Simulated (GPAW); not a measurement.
# Optical response of TiS2, part 2 of 2

Aim: the dielectric function of TiS2, and the optical constants that follow from it. The cell comes from an older database entry, whose edges can differ from later determinations, mostly by under a per cent.

GPAW 26.7.0; DFT, PBE, plane-wave PAW (GPAW data sets), scalar-relativistic, RPA, optical limit.

So far. Step 2 (Ground state): There are states at the Fermi level within the smearing, so the occupations stay smeared and the carriers get a Drude term.

The database entry behind the starting cell is an old determination (1949), so it need not match the best structure at ambient conditions.

## 4. Dielectric function, RPA

Local fields let the induced charge screen the field inside the cell, which as a rule lowers ε, most along directions where the density is uneven.

This step: DFT, PBE, plane-wave PAW (GPAW data sets), scalar-relativistic, RPA, optical limit (GPAW 26.7.0).

File df.py:

```python
from gpaw.response.df import DielectricFunction

df = DielectricFunction('full.gpw', frequencies={'type': 'nonlinear', 'domega0': 0.03, 'omega2': 8},
                        ecut=60,
                        eta=0.1,
                        nbands=41,
                        rate=0.1,
                        txt='df.txt')
for direction in ['x', 'z']:
    df.get_dielectric_function(xc='RPA', direction=direction, filename=f'df_{direction}.csv')
```

Started as:

```
$ OMP_NUM_THREADS=1 python df.py
```

Numbers of over 12 decimals in the logs are rounded to 6 here.

What it wrote:

```text
Using integrator: PointIntegrator
NonLinearFrequencyDescriptor(from 0.000 to 88.070 eV, 529 points)
Nonperiodic BCs:  [False False False]
Using integrator: PointIntegrator
NonLinearFrequencyDescriptor(from 0.000 to 88.070 eV, 529 points)
Nonperiodic BCs:  [False False False]
Using integrator: PointIntegrator

Calculating chi0 body with:
    Ground state adapter containing:
    Number of spins: 1
    Number of kpoints: 726
    Number of irreducible kpoints: 84
    Number of completely occupied states: 9
    Number of partially occupied states: 14

    Linear response parametrization:
    q_c: [0.0, 0.0, 0.0]
    Number of frequency points: 529
    Planewave cutoff: 60.0
    Number of bands: 41
    Number of planewaves: 67
    Broadening (eta): 0.1

Integrating chi0 body.

Symmetries of q_c:
    Direct symmetries (Uq -> q): 12
    Indirect symmetries (TUq -> q): 0
In total 12 allowed symmetries.

84 groups of equivalent kpoints. 88.429752% reduction.

Integral kind: spectral function

Calculating chi0 optical extensions with:
    Ground state adapter containing:
    Number of spins: 1
    Number of kpoints: 726
    Number of irreducible kpoints: 84
    Number of completely occupied states: 9
    Number of partially occupied states: 14

    Linear response parametrization:
    Number of frequency points: 529
    Planewave cutoff: 60.0
    Number of bands: 41
    Number of planewaves: 67
    Broadening (eta): 0.1
Integrating chi0 head and wings.

Symmetries of q_c:
    Direct symmetries (Uq -> q): 12
    Indirect symmetries (TUq -> q): 0
In total 12 allowed symmetries.

84 groups of equivalent kpoints. 88.429752% reduction.

Integral kind: spectral function wings

Calculating drude chi0 with:
    Number of frequency points:529
    Plasma frequency decay rate: 0.1 eV

    Ground state adapter containing:
    Number of spins: 1
    Number of kpoints: 726
    Number of irreducible kpoints: 84
    Number of completely occupied states: 9
    Number of partially occupied states: 14

Symmetries of q_c:
    Direct symmetries (Uq -> q): 12
    Indirect symmetries (TUq -> q): 0
In total 12 allowed symmetries.

84 groups of equivalent kpoints. 88.429752% reduction.

Integral kind: intraband
Plasma frequency:
[[0.58+0.j 0.  -0.j 0.  +0.j]
 [0.  -0.j 0.58+0.j 0.  +0.j]
 [0.  +0.j 0.  -0.j 0.6 +0.j]]
```

Run time: 25 s. Hardware: 1 thread of Arm Neoverse V1, shared host; peak memory 0.34 GiB.

Some rows of df_x.csv (energy; Re and Im without local fields; Re and Im with them):

```text
0.000000, 61.336782, 0.000000, 60.043943, 0.000000
0.555532, 20.459108, 17.963672, 19.420689, 17.284855
1.143969, 18.234540, 21.526140, 17.234952, 20.348669
1.768324, 1.396105, 22.645542, 2.274673, 22.317033
2.431988, 2.767609, 8.723192, 2.442332, 8.994563
3.138794, 6.639195, 8.495273, 5.756622, 8.144859
3.893091, 3.112891, 10.775571, 2.837368, 9.729749
4.699832, -0.482976, 9.983623, 0.028853, 9.426971
5.564682, -1.951843, 5.258495, -1.977761, 5.403236
6.494155, -1.626091, 3.136230, -1.923697, 3.105750
7.495775, 0.976446, 1.450928, 0.523026, 1.443337
8.578281, 2.628137, 2.695785, 1.737988, 2.402699
9.751884, 1.309768, 5.158347, 0.728080, 4.069519
11.028587, 0.058915, 3.663592, -0.367437, 2.312219
12.422601, -1.219072, 3.016790, -0.342234, 1.990859
13.950874, -1.681531, 2.057348, -0.320633, 1.919318
15.633783, -0.954924, 0.871543, -0.295518, 0.978014
17.496047, -0.478665, 0.534613, 0.037289, 0.850950
19.567954, -0.096266, 0.230186, -0.019946, 0.587099
```

The Im ε has structure finer than the step of the table below, so its rows give means over 0.5 eV, whole bins alone (the curve runs from 0.305 to 21.9 eV). Peaks (eV: height): E ∥ x 0.52: 17.4, 1.14: 20.3, 1.63: 23.9, 4.42: 10.3; E ∥ z 1.14: 6.71, 1.59: 6.24, 5.47: 4.26, 6.87: 3.62, 9.15: 6.21, 9.75: 6.35, 11.18: 3.45.

Sum at mesh points, not converged in k. The Im ε by photon energy; means over each step:

| photon energy (eV) | E ∥ x | E ∥ z |
| --- | --- | --- |
| 1.0 | 13.9 | 4.93 |
| 1.5 | 20.7 | 5.26 |
| 2.0 | 13.6 | 3.46 |
| 2.5 | 8.15 | 2.91 |
| 3.0 | 7.07 | 2.44 |
| 3.5 | 8.92 | 3.18 |
| 4.0 | 9.30 | 3.55 |
| 4.5 | 9.67 | 3.45 |
| 5.0 | 7.72 | 3.45 |
| 5.5 | 5.66 | 4.03 |
| 6.0 | 4.70 | 3.55 |
| 6.5 | 3.03 | 2.99 |
| 7.0 | 1.71 | 3.33 |
| 7.5 | 1.56 | 2.92 |
| 8.0 | 2.09 | 3.04 |
| 8.5 | 2.36 | 4.63 |
| 9.0 | 3.53 | 5.80 |
| 9.5 | 3.75 | 5.60 |
| 10.0 | 4.02 | 4.64 |
| 10.5 | 3.13 | 3.34 |
| 11.0 | 2.42 | 3.01 |
| 11.5 | 2.37 | 2.94 |
| 12.0 | 2.17 | 2.40 |
| 12.5 | 2.01 | 2.34 |
| 13.0 | 1.72 | 2.17 |
| 13.5 | 1.75 | 2.05 |
| 14.0 | 1.83 | 2.07 |
| 14.5 | 1.56 | 2.04 |
| 15.0 | 1.35 | 1.67 |
| 15.5 | 1.04 | 1.54 |
| 16.0 | 0.952 | 1.29 |
| 16.5 | 0.911 | 1.02 |
| 17.0 | 0.887 | 0.937 |
| 17.5 | 0.847 | 0.918 |
| 18.0 | 0.921 | 0.848 |
| 18.5 | 0.904 | 1.03 |
| 19.0 | 0.802 | 0.976 |
| 19.5 | 0.632 | 0.748 |
| 20.0 | 0.600 | 0.683 |
| 20.5 | 0.521 | 0.543 |
| 21.0 | 0.494 | 0.468 |
| 21.5 | 0.478 | 0.381 |

Values under 1 per cm are given as 1; sum at mesh points, not converged in k. The absorption coefficient by photon energy:

| photon energy (eV) | E ∥ x (1/cm) | E ∥ z (1/cm) |
| --- | --- | --- |
| 0.492 | 78221 | 9696 |
| 1.010 | 1.6e5 | 81084 |
| 1.486 | 3.7e5 | 1.5e5 |
| 1.985 | 5.2e5 | 1.5e5 |
| 2.508 | 4.8e5 | 1.9e5 |
| 3.018 | 3.8e5 | 1.7e5 |
| 3.510 | 6.0e5 | 2.5e5 |
| 3.980 | 7.6e5 | 3.2e5 |
| 4.516 | 9.9e5 | 3.7e5 |
| 4.981 | 1.2e6 | 4.2e5 |
| 5.515 | 1.1e6 | 5.6e5 |
| 6.021 | 1.1e6 | 5.6e5 |
| 6.494 | 1.1e6 | 4.8e5 |
| 6.985 | 7.8e5 | 6.3e5 |
| 7.496 | 5.4e5 | 6.0e5 |
| 8.026 | 6.7e5 | 5.9e5 |
| 8.516 | 6.9e5 | 9.3e5 |
| 9.023 | 1.0e6 | 1.2e6 |
| 9.483 | 1.1e6 | 1.3e6 |
| 10.026 | 1.4e6 | 1.7e6 |
| 10.519 | 1.5e6 | 1.4e6 |
| 11.029 | 1.3e6 | 1.3e6 |
| 11.479 | 1.4e6 | 1.5e6 |
| 12.023 | 1.4e6 | 1.4e6 |
| 12.504 | 1.4e6 | 1.4e6 |
| 13.000 | 1.3e6 | 1.4e6 |
| 13.512 | 1.3e6 | 1.4e6 |
| 14.040 | 1.5e6 | 1.5e6 |
| 14.493 | 1.5e6 | 1.6e6 |
| 14.960 | 1.5e6 | 1.6e6 |
| 15.536 | 1.3e6 | 1.6e6 |
| 16.031 | 1.3e6 | 1.5e6 |
| 16.541 | 1.2e6 | 1.4e6 |
| 16.959 | 1.2e6 | 1.3e6 |
| 17.496 | 1.1e6 | 1.3e6 |
| 18.049 | 1.2e6 | 1.1e6 |
| 18.504 | 1.3e6 | 1.3e6 |
| 18.969 | 1.3e6 | 1.5e6 |
| 19.447 | 1.2e6 | 1.3e6 |
| 20.061 | 1.1e6 | 1.3e6 |
| 20.438 | 1.1e6 | 1.2e6 |
| 20.953 | 1.0e6 | 1.1e6 |
| 21.482 | 1.0e6 | 9.0e5 |

The loss function −Im 1/ε at q → 0 has structure finer than the step of the table below, so its rows give means over 1 eV, whole bins alone (the curve runs from 0.305 to 21.9 eV). Peaks (eV: height): E ∥ x 7.3: 0.653; E ∥ z 17.9: 1.29, 21.5: 2.80.

Sum at mesh points, not converged in k. Loss function −Im 1/ε at q → 0 against energy loss; means over each step:

| energy loss (eV) | E ∥ x | E ∥ z |
| --- | --- | --- |
| 1 | 0.0247 | 0.0465 |
| 2 | 0.0751 | 0.112 |
| 3 | 0.102 | 0.0900 |
| 4 | 0.0965 | 0.112 |
| 5 | 0.127 | 0.129 |
| 6 | 0.191 | 0.178 |
| 7 | 0.479 | 0.174 |
| 8 | 0.373 | 0.142 |
| 9 | 0.241 | 0.150 |
| 10 | 0.249 | 0.217 |
| 11 | 0.390 | 0.328 |
| 12 | 0.452 | 0.400 |
| 13 | 0.553 | 0.455 |
| 14 | 0.548 | 0.480 |
| 15 | 0.678 | 0.547 |
| 16 | 1.01 | 0.699 |
| 17 | 1.13 | 1.00 |
| 18 | 1.11 | 1.12 |
| 19 | 1.27 | 1.03 |
| 20 | 1.70 | 1.46 |
| 21 | 1.96 | 2.18 |

The Im ε, E ∥ x has structure finer than the step of the table below, so its rows give means over 1 eV, whole bins alone (the curve runs from 0.305 to 21.9 eV). Peaks (eV: height): without local fields 0.5: 18.1, 1.1: 21.5, 1.6: 25.1, 4.4: 11.2, 10.1: 5.28; with local fields 0.5: 17.4, 1.1: 20.3, 1.6: 23.9, 4.4: 10.3.

Sum at mesh points, not converged in k. The Im ε, E ∥ x by photon energy; means over each step:

| photon energy (eV) | without local fields | with local fields |
| --- | --- | --- |
| 1 | 15.6 | 14.6 |
| 2 | 15.0 | 14.9 |
| 3 | 7.75 | 7.54 |
| 4 | 10.4 | 9.40 |
| 5 | 7.91 | 7.76 |
| 6 | 4.43 | 4.50 |
| 7 | 1.90 | 1.88 |
| 8 | 2.07 | 2.00 |
| 9 | 3.90 | 3.30 |
| 10 | 4.95 | 3.89 |
| 11 | 3.79 | 2.48 |
| 12 | 3.46 | 2.17 |
| 13 | 2.55 | 1.78 |
| 14 | 2.03 | 1.77 |
| 15 | 1.18 | 1.32 |
| 16 | 0.791 | 0.947 |
| 17 | 0.580 | 0.885 |
| 18 | 0.446 | 0.901 |
| 19 | 0.271 | 0.788 |
| 20 | 0.205 | 0.589 |
| 21 | 0.177 | 0.495 |

The reflectivity at normal incidence has structure finer than the step of the table below, so its rows give means over 1 eV, whole bins alone (the curve runs from 0.305 to 21.9 eV). Peaks (eV: height): E ∥ x 0.5: 49.6, 1.8: 55.2, 5.0: 45.8, 6.5: 43.3, 10.4: 34.7, 15.3: 29.6, 19.0: 22.3; E ∥ z 1.1: 30.7, 1.6: 27.8, 9.2: 30.2, 10.0: 38.3, 10.4: 32.5, 11.6: 27.8, 16.3: 29.2.

Sum at mesh points, not converged in k. Table of reflectivity at normal incidence by photon energy; means over each step:

| photon energy (eV) | E ∥ x (%) | E ∥ z (%) |
| --- | --- | --- |
| 1 | 46.2 | 27.8 |
| 2 | 45.5 | 20.8 |
| 3 | 31.3 | 17.3 |
| 4 | 36.7 | 19.3 |
| 5 | 42.3 | 18.9 |
| 6 | 41.1 | 18.0 |
| 7 | 29.4 | 16.6 |
| 8 | 11.3 | 17.2 |
| 9 | 18.1 | 26.9 |
| 10 | 27.5 | 32.5 |
| 11 | 26.7 | 25.5 |
| 12 | 24.7 | 24.7 |
| 13 | 23.0 | 22.4 |
| 14 | 23.4 | 22.0 |
| 15 | 27.6 | 26.0 |
| 16 | 22.8 | 27.7 |
| 17 | 18.1 | 22.2 |
| 18 | 15.9 | 16.9 |
| 19 | 20.5 | 21.3 |
| 20 | 18.8 | 23.4 |
| 21 | 16.2 | 23.0 |

From ε follow the optical constants at some laser and lamp lines:

| wavelength (nm) | n x | k x | R (%) x | 1/α x | n z | k z | R (%) z | 1/α z |
| --- | --- | --- | --- | --- | --- | --- | --- | --- |
| 1064 | 4.54 | 2.178 | 48.8 | 39 nm | 2.92 | 1.134 | 29.9 | 75 nm |
| 800 | 4.33 | 2.611 | 50.8 | 24 nm | 2.70 | 1.127 | 27.8 | 56 nm |
| 633 | 2.29 | 2.764 | 50.4 | 18 nm | 2.22 | 0.742 | 18.7 | 68 nm |
| 532 | 2.44 | 1.882 | 36.5 | 23 nm | 2.18 | 0.771 | 18.6 | 55 nm |
| 450 | 2.29 | 1.290 | 26.6 | 28 nm | 2.14 | 0.442 | 14.8 | 81 nm |
| 405 | 2.76 | 1.314 | 30.4 | 25 nm | 2.34 | 0.588 | 18.7 | 55 nm |
| 193 | 0.98 | 1.698 | 42.4 | 9.0 nm | 1.81 | 0.764 | 14.6 | 20 nm |

A polished face would reflect 29 % of daylight and look faintly yellow (CIE x = 0.342, y = 0.355 under D65).

## 5. Outcome

At this level (PBE, RPA) TiS2 is a metal. The mesh is too coarse to trust the carriers' weight, the reflectivity or the colour to better than tens of per cent. A polished face would reflect 29 % of daylight and look faintly yellow (CIE x = 0.342, y = 0.355 under D65). The carriers' damping of 0.1 eV is typed, not computed; it shapes the response at the lowest energies. The run has no spin polarisation; magnetic order or correlation, untested here, could change the spectrum. In this version of GPAW the matrix elements of the optical limit are incomplete, which can lower ε − 1 by up to a tenth where first-row anions or d states rule, and shift it by more in d metals. GPAW's carrier term has the form −ωp²/(ω + i·rate)², which damps like twice the rate and fails at low energy, so the curves leave the lowest energies out. The sum runs over mesh points 0.19 Å⁻¹ apart with no interpolation, so peaks are partly noise of the mesh, and the Drude plasma energy, a sum over the Fermi surface, isn't converged.

[Machine, clock and banner lines and Python warnings are left out of the logs.]

[Logs are printed without paths, hosts, clocks, repeated set-up lines and the standing remarks that a program may print on its own settings, such as how far it seeks lower states.]

[Hosts, paths, dates, database ids (printed as entryN), source tags and the programs' standing remarks are cut or masked in the printed files.]
